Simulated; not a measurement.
# hypothetical Gd3AlO: which magnetic order is lowest, part 2 of 2

Wanted: the moments of hypothetical Gd3AlO and the energy of each order that was tried.

Plane-wave spin-polarised DFT; first run at LDA with U = 7.8 eV on Gd f; each input names its own settings.

So far: The starting structure; A first, coarse relaxation; Relaxing the structure.

In doubt: couplings from runs with rigid moments are approximate, which bears on exchange couplings and what follows from them.

## (4) Start 1: ferro +++

Level of this step: LDA with U = 7.8 eV on Gd f; plane-wave spin-polarised DFT, collinear, default PAW files, self-consistent single point.

A self-consistent run from these starting moments shows which magnetic state they lead to.

All moments start parallel, the simplest order.

Contents of input.yaml:

```yaml
crystal:
  lattice:
    - [4.70000142, 0.0, 0.0]
    - [0.0, 4.70000142, 0.0]
    - [0.0, 0.0, 4.70000142]
  atoms:
    - { symbol: Gd, position: [0.0, 0.5, 0.5], spin: 7.0 }
    - { symbol: Gd, position: [0.5, 0.5, 0.0], spin: 7.0 }
    - { symbol: Gd, position: [0.5, 0.0, 0.5], spin: 7.0 }
    - { symbol: Al, position: [0.0, 0.0, 0.0] }
    - { symbol: O, position: [0.5, 0.5, 0.5] }
magnetization:
  spin_polarized: true
kpoints:
  mp_grid: { grid: [8, 8, 8] }
hamiltonian:
  xc: lda
  hubbard: { sites: [{ species: Gd, l: f, u_eff: 7.8 }] }
scf:
  occupations: { method: fermi_dirac, width: 0.1 }
  lower_state_search: "off"
checkpoint:
  write: ground.run
  compress: false
  write_wavefunctions: false
  write_every: 100000
output:
  write_density: true
  write_potential: true
  elf: true
  volumetric_format: npy
```

Run with:

```sh
dft run input.yaml --threads 2 --pin off --max-ram 5120MiB --backend cpu --events-out ev --progress --plain --runs-dir out
```

Numbers of over 12 decimals in the logs are rounded to 6 here.

The program printed:

```text
[...]
Crystal: 5 atoms, lattice volume = 103.823 Å³
Basis set: ecut = 420 eV, 2007 PW (Γ)
Bands: 51, of which v1, the nominal top of the filled ones, is band 32 counted from 1 (31 counted from 0)
Symmetry: 48 space group operations
[...]
k-points: 35 of 512
[...]
Starting moments: Σ|m| = 21 μB on 3 of 5 sites
[...]
SCF iter   1: F=—  HF=-28447.404794 eV  |F-HF|=—  |Δ(HF+E_count)|=         —  Δρ=2.90e-1 (↑2.45e-1 ↓2.90e-1)  dr2=1.71e1  dr2_m=6.53e1  M=22.574 μB ∫|m|=23.126 μB  β_m=1.00  ethr=3.10e-3  ⟨swp⟩=6.2  Hψ=13328  notcnv=0
[...]
SCF iter  19: F=-28452.749492 eV  HF=-28452.749492 eV  |F-HF|=1.86e-8  |Δ(HF+E_count)|=   1.14e-9  Δρ=3.52e-6 (↑2.98e-6 ↓3.52e-6)  dr2=1.84e-8  dr2_m=5.26e-9  M=21.783 μB ∫|m|=22.080 μB  ethr=1.45e-10  ⟨swp⟩=1.1  Hψ=9096  notcnv=0
SCF 1 converged in 19 iterations: F = -28452.749492 eV  dr2 = 1.84e-8
[...]
SCF converged after 19 iterations
an eigenvalue changed by more than its tolerance at an iteration that met the thresholds in force, so the SCF went on 1 time: the last check found none over its tolerance
Magnetization: 21.7831 μB (42.3916 up, 20.6084 down)
Absolute magnetization: 22.0798 μB (∫|ρ↑−ρ↓|, with the PAW one-centre terms)
[...]
Per-site moments (μB) at R_I (Å): [(6.951069, 0.969375), (6.951069, 0.969375), (6.951069, 0.969375), (-0.095776, 1.370904), (-0.034469, 0.969375)]
Free energy (F): -28452.749492 eV
[...]
Internal energy: -28452.675826 eV  (E = F + TS)
E sigma→0 (E₀):  -28452.712659 eV
Entropy (-TS):   -0.073666 eV (-14.733 meV/atom)
Fermi energy:    13.778821 eV
[...]
--- Band table (eV; the first three rows and the last of 70) ---
  k-point 0 ↑: bands = [... 28 lower, 4.8384, 4.8660, 4.8660, 4.8880, 4.8880, 4.8880, 7.2221, 9.1658, ... 15 higher]
  k-point 1 ↑: bands = [... 28 lower, 4.8365, 4.8587, 4.8660, 4.8817, 4.8832, 4.8832, 7.3526, 8.8498, ... 15 higher]
  k-point 2 ↑: bands = [... 28 lower, 4.8321, 4.8385, 4.8648, 4.8659, 4.8705, 4.8705, 7.6710, 8.2086, ... 15 higher]
  k-point 34 ↓: bands = [... 28 lower, 17.2791, 17.4726, 17.4840, 17.4840, 17.5145, 17.5145, 17.5145, 17.7209, ... 15 higher]
Occupation matrices written to <dir>
```

Run time: 35 s. Hardware: 2 threads of Arm Neoverse V1, shared host; peak memory 0.64 GiB.

Site moment by atom:

```csv
atom,site moment (μB)
Gd1,6.95
Gd2,6.95
Gd3,6.95
Al4,-0.10
O5,-0.03
```

The run ends ferromagnetic, with moments up to 6.95 μB.

Spin density in the ac plane at fractional y = 0.500, with atoms of Gd and O within 0.2 Å of it.

Ten even steps from '0' (0 e/Å³) to '9' (13 e/Å³), each cell a mean:
```
00000157300000
00000011000000
00000000000000
00000000000000
00000000000000
42000000000003
94000000000017
73000000000015
10000000000001
00000000000000
00000000000000
00000000000000
00000034200000
00000179400000
```
Columns run along a (4.7 Å), rows up along c (4.7 Å). Atoms in or near the plane, at fractional coordinates: Gd at (0.00, 0.50), Gd at (0.50, 0.00), O at (0.50, 0.50).

Valence density in the ac plane at fractional y = 0.500, with atoms of Gd and O within 0.2 Å of it. It is the smooth field of the valence electrons, not physical close to the nuclei.

Ten even steps from '0' (0 e/Å³) to '9' (13 e/Å³), each cell a mean:
```
00000368510000
00000133200000
00000000000000
00000000000000
21000000000001
64100023100025
96200145300038
85100134200036
32000011000013
00000000000000
00000000000000
00000012100000
00000256410000
00000389620000
```
Columns run along a (4.7 Å), rows up along c (4.7 Å). Atoms in or near the plane, at fractional coordinates: Gd at (0.00, 0.50), Gd at (0.50, 0.00), O at (0.50, 0.50).

ELF in the ac plane at fractional y = 0.500, with atoms of Gd and O within 0.2 Å of it. It is the smooth field of the valence electrons, not physical close to the nuclei.

Values, 14 rows by 14 columns, each cell a mean:
```
0.43 0.34 0.18 0.16 0.54 0.80 0.71 0.56 0.79 0.74 0.34 0.13 0.24 0.40
0.24 0.23 0.16 0.12 0.35 0.68 0.80 0.80 0.77 0.57 0.21 0.12 0.19 0.24
0.13 0.13 0.12 0.10 0.14 0.31 0.46 0.50 0.41 0.23 0.10 0.10 0.12 0.13
0.38 0.29 0.16 0.09 0.10 0.14 0.18 0.19 0.16 0.12 0.09 0.10 0.21 0.34
0.77 0.70 0.44 0.13 0.21 0.51 0.66 0.69 0.62 0.40 0.12 0.23 0.57 0.74
0.72 0.81 0.67 0.21 0.33 0.74 0.77 0.71 0.79 0.62 0.16 0.41 0.77 0.79
0.28 0.73 0.75 0.26 0.39 0.77 0.58 0.36 0.71 0.69 0.19 0.50 0.80 0.56
0.56 0.79 0.72 0.24 0.36 0.76 0.70 0.58 0.77 0.66 0.18 0.46 0.80 0.71
0.80 0.77 0.55 0.16 0.27 0.63 0.76 0.77 0.74 0.51 0.14 0.31 0.68 0.80
0.58 0.48 0.26 0.10 0.14 0.27 0.36 0.39 0.33 0.21 0.10 0.14 0.35 0.54
0.17 0.14 0.11 0.09 0.10 0.16 0.24 0.26 0.21 0.13 0.09 0.10 0.12 0.16
0.17 0.17 0.14 0.11 0.26 0.55 0.72 0.75 0.67 0.44 0.16 0.12 0.16 0.18
0.37 0.30 0.17 0.14 0.48 0.77 0.79 0.73 0.81 0.70 0.29 0.13 0.23 0.34
0.48 0.37 0.17 0.17 0.58 0.80 0.56 0.28 0.72 0.77 0.38 0.13 0.24 0.43
```
Columns run along a (4.7 Å), rows up along c (4.7 Å). Atoms in or near the plane, at fractional coordinates: Gd at (0.00, 0.50), Gd at (0.50, 0.00), O at (0.50, 0.50).

## (5) Order 2, typed as antiferro q=(0,1/2,1/2) +−+−+−

Wavevectors q are in fractions of the reciprocal vectors of the first cell as typed.

Opposed moments come next; the k mesh has the same density, so that energies compare.

The cell is doubled to 10 atoms to hold this order.

input.yaml, the sections that differ from step 4:

```yaml
crystal:
  lattice:
    - [4.70000142, 0.0, 0.0]
    - [0.0, 9.40000284, 0.0]
    - [0.0, 4.70000142, 4.70000142]
  atoms:
    - { symbol: Gd, position: [0.0, 0.0, 0.5], spin: 7.0 }
    - { symbol: Gd, position: [0.0, 0.5, 0.5], spin: -7.0 }
    - { symbol: Gd, position: [0.5, 0.25, 0.0], spin: 7.0 }
    - { symbol: Gd, position: [0.5, 0.75, 0.0], spin: -7.0 }
    - { symbol: Gd, position: [0.5, 0.75, 0.5], spin: 7.0 }
    - { symbol: Gd, position: [0.5, 0.25, 0.5], spin: -7.0 }
    - { symbol: Al, position: [0.0, 0.0, 0.0] }
    - { symbol: Al, position: [0.0, 0.5, 0.0] }
    - { symbol: O, position: [0.5, 0.0, 0.5] }
    - { symbol: O, position: [0.5, 0.5, 0.5] }
kpoints:
  mp_grid: { grid: [8, 4, 8] }
# magnetization, hamiltonian, scf, checkpoint: as in step 4
# output: removed
```

The program printed:

```text
[...]
Crystal: 10 atoms, lattice volume = 207.646 Å³
Basis set: ecut = 420 eV, 4055 PW (Γ)
Bands: 101, of which v1, the nominal top of the filled ones, is band 63 counted from 1 (62 counted from 0)
Symmetry: 4 space group operations
[...]
k-points: 65 of 256 (time reversal used)
[...]
Starting moments: Σ|m| = 42 μB on 6 of 10 sites
Starting magnetic order: antiferromagnet; a translation exchanges its spin sublattices: spin-degenerate at every k-point
[...]
SCF iter   1: F=—  HF=-56895.777804 eV  |F-HF|=—  |Δ(HF+E_count)|=         —  Δρ=2.69e-1 (↑2.69e-1 ↓2.69e-1)  dr2=3.46e1  dr2_m=1.31e2  M=0.000 μB ∫|m|=45.430 μB  β_m=1.00  ethr=3.10e-3  ⟨swp⟩=6.0  Hψ=26709  notcnv=0  defer=20
[...]
SCF iter  15: F=-56905.523716 eV  HF=-56905.523716 eV  |F-HF|=6.26e-10  |Δ(HF+E_count)|=   8.92e-8  Δρ=8.00e-7 (↑8.00e-7 ↓8.00e-7)  dr2=5.47e-9  dr2_m=1.72e-10  M=0.000 μB ∫|m|=44.018 μB  ethr=7.94e-11  ⟨swp⟩=14.0  Hψ=37383  notcnv=0
SCF 1 converged in 15 iterations: F = -56905.523716 eV  dr2 = 5.47e-9
[...]
SCF converged after 15 iterations
Magnetization: 0.0000 μB (63.0000 up, 63.0000 down)
Absolute magnetization: 44.0202 μB (∫|ρ↑−ρ↓|, with the PAW one-centre terms)
[...]
Per-site moments (μB) at R_I (Å): [(6.951320, 0.969375), (-6.951320, 0.969375), (6.957582, 0.969375), (-6.957582, 0.969375), (6.957582, 0.969375), (-6.957582, 0.969375), (-0.000328372, 1.370904), (0.000328372, 1.370904), (-0.013982, 0.969375), (0.013982, 0.969375)]
Free energy (F): -56905.523716 eV
[...]
Internal energy: -56905.353390 eV  (E = F + TS)
E sigma→0 (E₀):  -56905.438553 eV
Entropy (-TS):   -0.170325 eV (-17.033 meV/atom)
Fermi energy:    13.756470 eV
[...]
Occupation matrices written to <dir>
```

Wall time 2.5 min (2 threads); peak memory 2.1 GiB; 4.8 min of CPU time.

Site moment by atom:

```csv
atom,site moment (μB)
Gd1,6.95
Gd2,-6.95
Gd3,6.96
Gd4,-6.96
Gd5,6.96
Gd6,-6.96
Al7,0.00
Al8,0.00
O9,-0.01
O10,0.01
```

The run ends antiferromagnetic, with moments up to 6.96 μB, 2.47 meV an atom below the first run in free energy.

## (6) Start 3: antiferro q=(1/2,1/2,1/2) +−+−+−

A self-consistent run from these starting moments shows which magnetic state they lead to.

The cell is doubled to 10 atoms to hold this order.

This run holds the same structure in another cell (a 4.700 → 9.400 Å, b 9.400 → 6.647 Å, α 45.0 → 60.0°, β 90.0 → 45.0°, γ 90.0 → 45.0°).

input.yaml, the sections that differ from step 5:

```yaml
crystal:
  lattice:
    - [9.40000284, 0.0, 0.0]
    - [4.70000142, 4.70000142, 0.0]
    - [4.70000142, 0.0, 4.70000142]
  atoms:
    - { symbol: Gd, position: [0.5, 0.5, 0.5], spin: 7.0 }
    - { symbol: Gd, position: [0.0, 0.5, 0.5], spin: -7.0 }
    - { symbol: Gd, position: [0.0, 0.5, 0.0], spin: 7.0 }
    - { symbol: Gd, position: [0.5, 0.5, 0.0], spin: -7.0 }
    - { symbol: Gd, position: [0.0, 0.0, 0.5], spin: 7.0 }
    - { symbol: Gd, position: [0.5, 0.0, 0.5], spin: -7.0 }
    - { symbol: Al, position: [0.0, 0.0, 0.0] }
    - { symbol: Al, position: [0.5, 0.0, 0.0] }
    - { symbol: O, position: [0.75, 0.5, 0.5] }
    - { symbol: O, position: [0.25, 0.5, 0.5] }
kpoints:
  mp_grid: { grid: [4, 8, 8] }
# magnetization, hamiltonian, scf, checkpoint: as in step 5
```

The program printed:

```text
[...]
Crystal: 10 atoms, lattice volume = 207.646 Å³
Basis set: ecut = 420 eV, 4015 PW (Γ)
Bands: 101, of which v1, the nominal top of the filled ones, is band 63 counted from 1 (62 counted from 0)
Symmetry: 12 space group operations
[...]
k-points: 35 of 256
[...]
Starting moments: Σ|m| = 42 μB on 6 of 10 sites
[...]
Free energy (F): -56905.547556 eV
[...]
Internal energy: -56905.409791 eV  (E = F + TS)
E sigma→0 (E₀):  -56905.478674 eV
Entropy (-TS):   -0.137765 eV (-13.776 meV/atom)
Fermi energy:    13.764298 eV
[...]
Occupation matrices written to <dir>
[key lines of the parts left out:]
SCF converged after 15 iterations
Magnetization: 0.0000 μB (63.0000 up, 63.0000 down)
```

It took 46 s on 2 threads; peak memory 1.5 GiB.

Site moment by atom:

```csv
atom,site moment (μB)
Gd1,6.96
Gd2,-6.96
Gd3,6.96
Gd4,-6.96
Gd5,6.96
Gd6,-6.96
Al7,0.00
Al8,0.00
O9,0.00
O10,0.00
```

The run ends antiferromagnetic, with moments up to 6.96 μB, 4.86 meV an atom below the first run in free energy.

## (7) Start 4: antiferro q=(0,0,1/2) +−+−+−

The cell is doubled to 10 atoms to hold this order.

This run holds the same structure in another cell (a 9.400 → 4.700 Å, b 6.647 → 4.700 Å, c 6.647 → 9.400 Å, α 60.0 → 90.0°, β 45.0 → 90.0°, γ 45.0 → 90.0°).

input.yaml, the sections that differ from step 6:

```yaml
crystal:
  lattice:
    - [4.70000142, 0.0, 0.0]
    - [0.0, 4.70000142, 0.0]
    - [0.0, 0.0, 9.40000284]
  atoms:
    - { symbol: Gd, position: [0.0, 0.5, 0.25], spin: 7.0 }
    - { symbol: Gd, position: [0.0, 0.5, 0.75], spin: -7.0 }
    - { symbol: Gd, position: [0.5, 0.5, 0.0], spin: 7.0 }
    - { symbol: Gd, position: [0.5, 0.5, 0.5], spin: -7.0 }
    - { symbol: Gd, position: [0.5, 0.0, 0.25], spin: 7.0 }
    - { symbol: Gd, position: [0.5, 0.0, 0.75], spin: -7.0 }
    - { symbol: Al, position: [0.0, 0.0, 0.0] }
    - { symbol: Al, position: [0.0, 0.0, 0.5] }
    - { symbol: O, position: [0.5, 0.5, 0.25] }
    - { symbol: O, position: [0.5, 0.5, 0.75] }
kpoints:
  mp_grid: { grid: [8, 8, 4] }
# magnetization, hamiltonian, scf, checkpoint: as in step 6
```

The program printed:

```text
[...]
Crystal: 10 atoms, lattice volume = 207.646 Å³
Basis set: ecut = 420 eV, 4047 PW (Γ)
Bands: 101, of which v1, the nominal top of the filled ones, is band 63 counted from 1 (62 counted from 0)
Symmetry: 8 space group operations
[...]
k-points: 45 of 256 (time reversal used)
[...]
Starting moments: Σ|m| = 42 μB on 6 of 10 sites
[...]
Free energy (F): -56905.521218 eV
[...]
Internal energy: -56905.355978 eV  (E = F + TS)
E sigma→0 (E₀):  -56905.438598 eV
Entropy (-TS):   -0.165239 eV (-16.524 meV/atom)
Fermi energy:    13.746770 eV
[...]
Occupation matrices written to <dir>
[key lines of the parts left out:]
SCF converged after 20 iterations
Magnetization: 0.0000 μB (63.0000 up, 63.0000 down)
```

The job ended after 2.2 min (2 threads; peak memory 1.6 GiB; 4.4 min of CPU time).

The run ends antiferromagnetic, with moments up to 6.96 μB, 2.22 meV an atom below the first run in free energy.

## (8) The states side by side

Lowest of the starts tried; no proof of the ground state. Ranking, by row:

```csv
typed order,final state,order kept,energy over the lowest (meV an atom),energy (meV a magnetic atom),largest moment (μB),net moment (μB a cell),atoms
"antiferro q=(1/2,1/2,1/2) +-+-+-",antiferromagnetic,yes,0,0,6.96,0,10
"antiferro q=(0,1/2,1/2) +-+-+-",antiferromagnetic,yes,2.384,3.973,6.958,0,10
"antiferro q=(0,0,1/2) +-+-+-",antiferromagnetic,yes,2.634,4.39,6.96,0,10
ferro +++,ferromagnetic,yes,4.857,8.095,6.951,21.78,5
```

## (9) Do the couplings give these energies?

Couplings from a run on the lowest state (rigid moments), for some of the shells:

```csv
pair,distance (Å),mean J (meV),range within the shell (meV)
Gd–Gd,3.32,0.280,1.2
Gd–Gd,4.70,-0.755,0.100
Gd–Gd,5.76,0.226,0.028
Gd–Gd,6.65,-0.220,0.61
Gd–Gd,7.43,0.0229,0.0084
```

With E = −Σ J e·e over ordered pairs, summed pair by pair out to 8.14 Å, the orders cost (meV a magnetic atom):

```csv
typed order,self-consistent,from the couplings
"antiferro q=(1/2,1/2,1/2) +-+-+-",0.0,0.0
"antiferro q=(0,1/2,1/2) +-+-+-",4.0,5.2
"antiferro q=(0,0,1/2) +-+-+-",4.4,7.6
ferro +++,8.1,10.1
```

## (10) What came out

```json
{"lowest state found": "antiferromagnetic (typed antiferro q=(1/2,1/2,1/2) +−+−+−)", "largest site moment in that state": "6.96 μB", "net moment a cell in that state": "0 μB", "next state": "antiferromagnetic, 3.97 meV a magnetic atom higher"}
```

Of the runs that finished, the antiferromagnetic state from the start «antiferro q=(1/2,1/2,1/2) +−+−+−» lies lowest, with moments up to 6.96 μB, 4.0 meV a magnetic atom below the next, another antiferromagnetic state. The moments on Gd change by no more than 1 % between the orders, so they keep their size. The couplings rank the orders as the self-consistent runs do; the largest miss is 3.22 meV, on an order at 4.39 meV. These are free energies at a smearing of 0.1 eV. Over both relaxations the volume changed by -15.5 %. The shortest Gd–Gd distance went from 3.51 to 3.32 Å.

To bear in mind: Only free energies at a smearing of 0.1 eV are compared; with states at the Fermi level the differences shift at zero width. Only the starts of this study were tried, which is no proof of the ground state: further patterns and wavevectors are not in the ranking. The program's own search for lower states was off in the run that this rests on. The 4f shell is half filled, so it carries no orbital moment to first order.

[Logs and program files are shortened in this print: banners, set-up blocks, solver, clock and traceback lines can be left out without a mark of their own.]

[Logs are printed without paths, hosts, clocks, repeated set-up lines and the standing remarks that a program may print on its own settings, such as how far it seeks lower states.]

[Hosts, paths, dates, database ids (printed as entryN), source tags and the programs' standing remarks are cut or masked in the printed files.]

[Where a cell is said to come from a database of computed structures, the database is the Materials Project.]
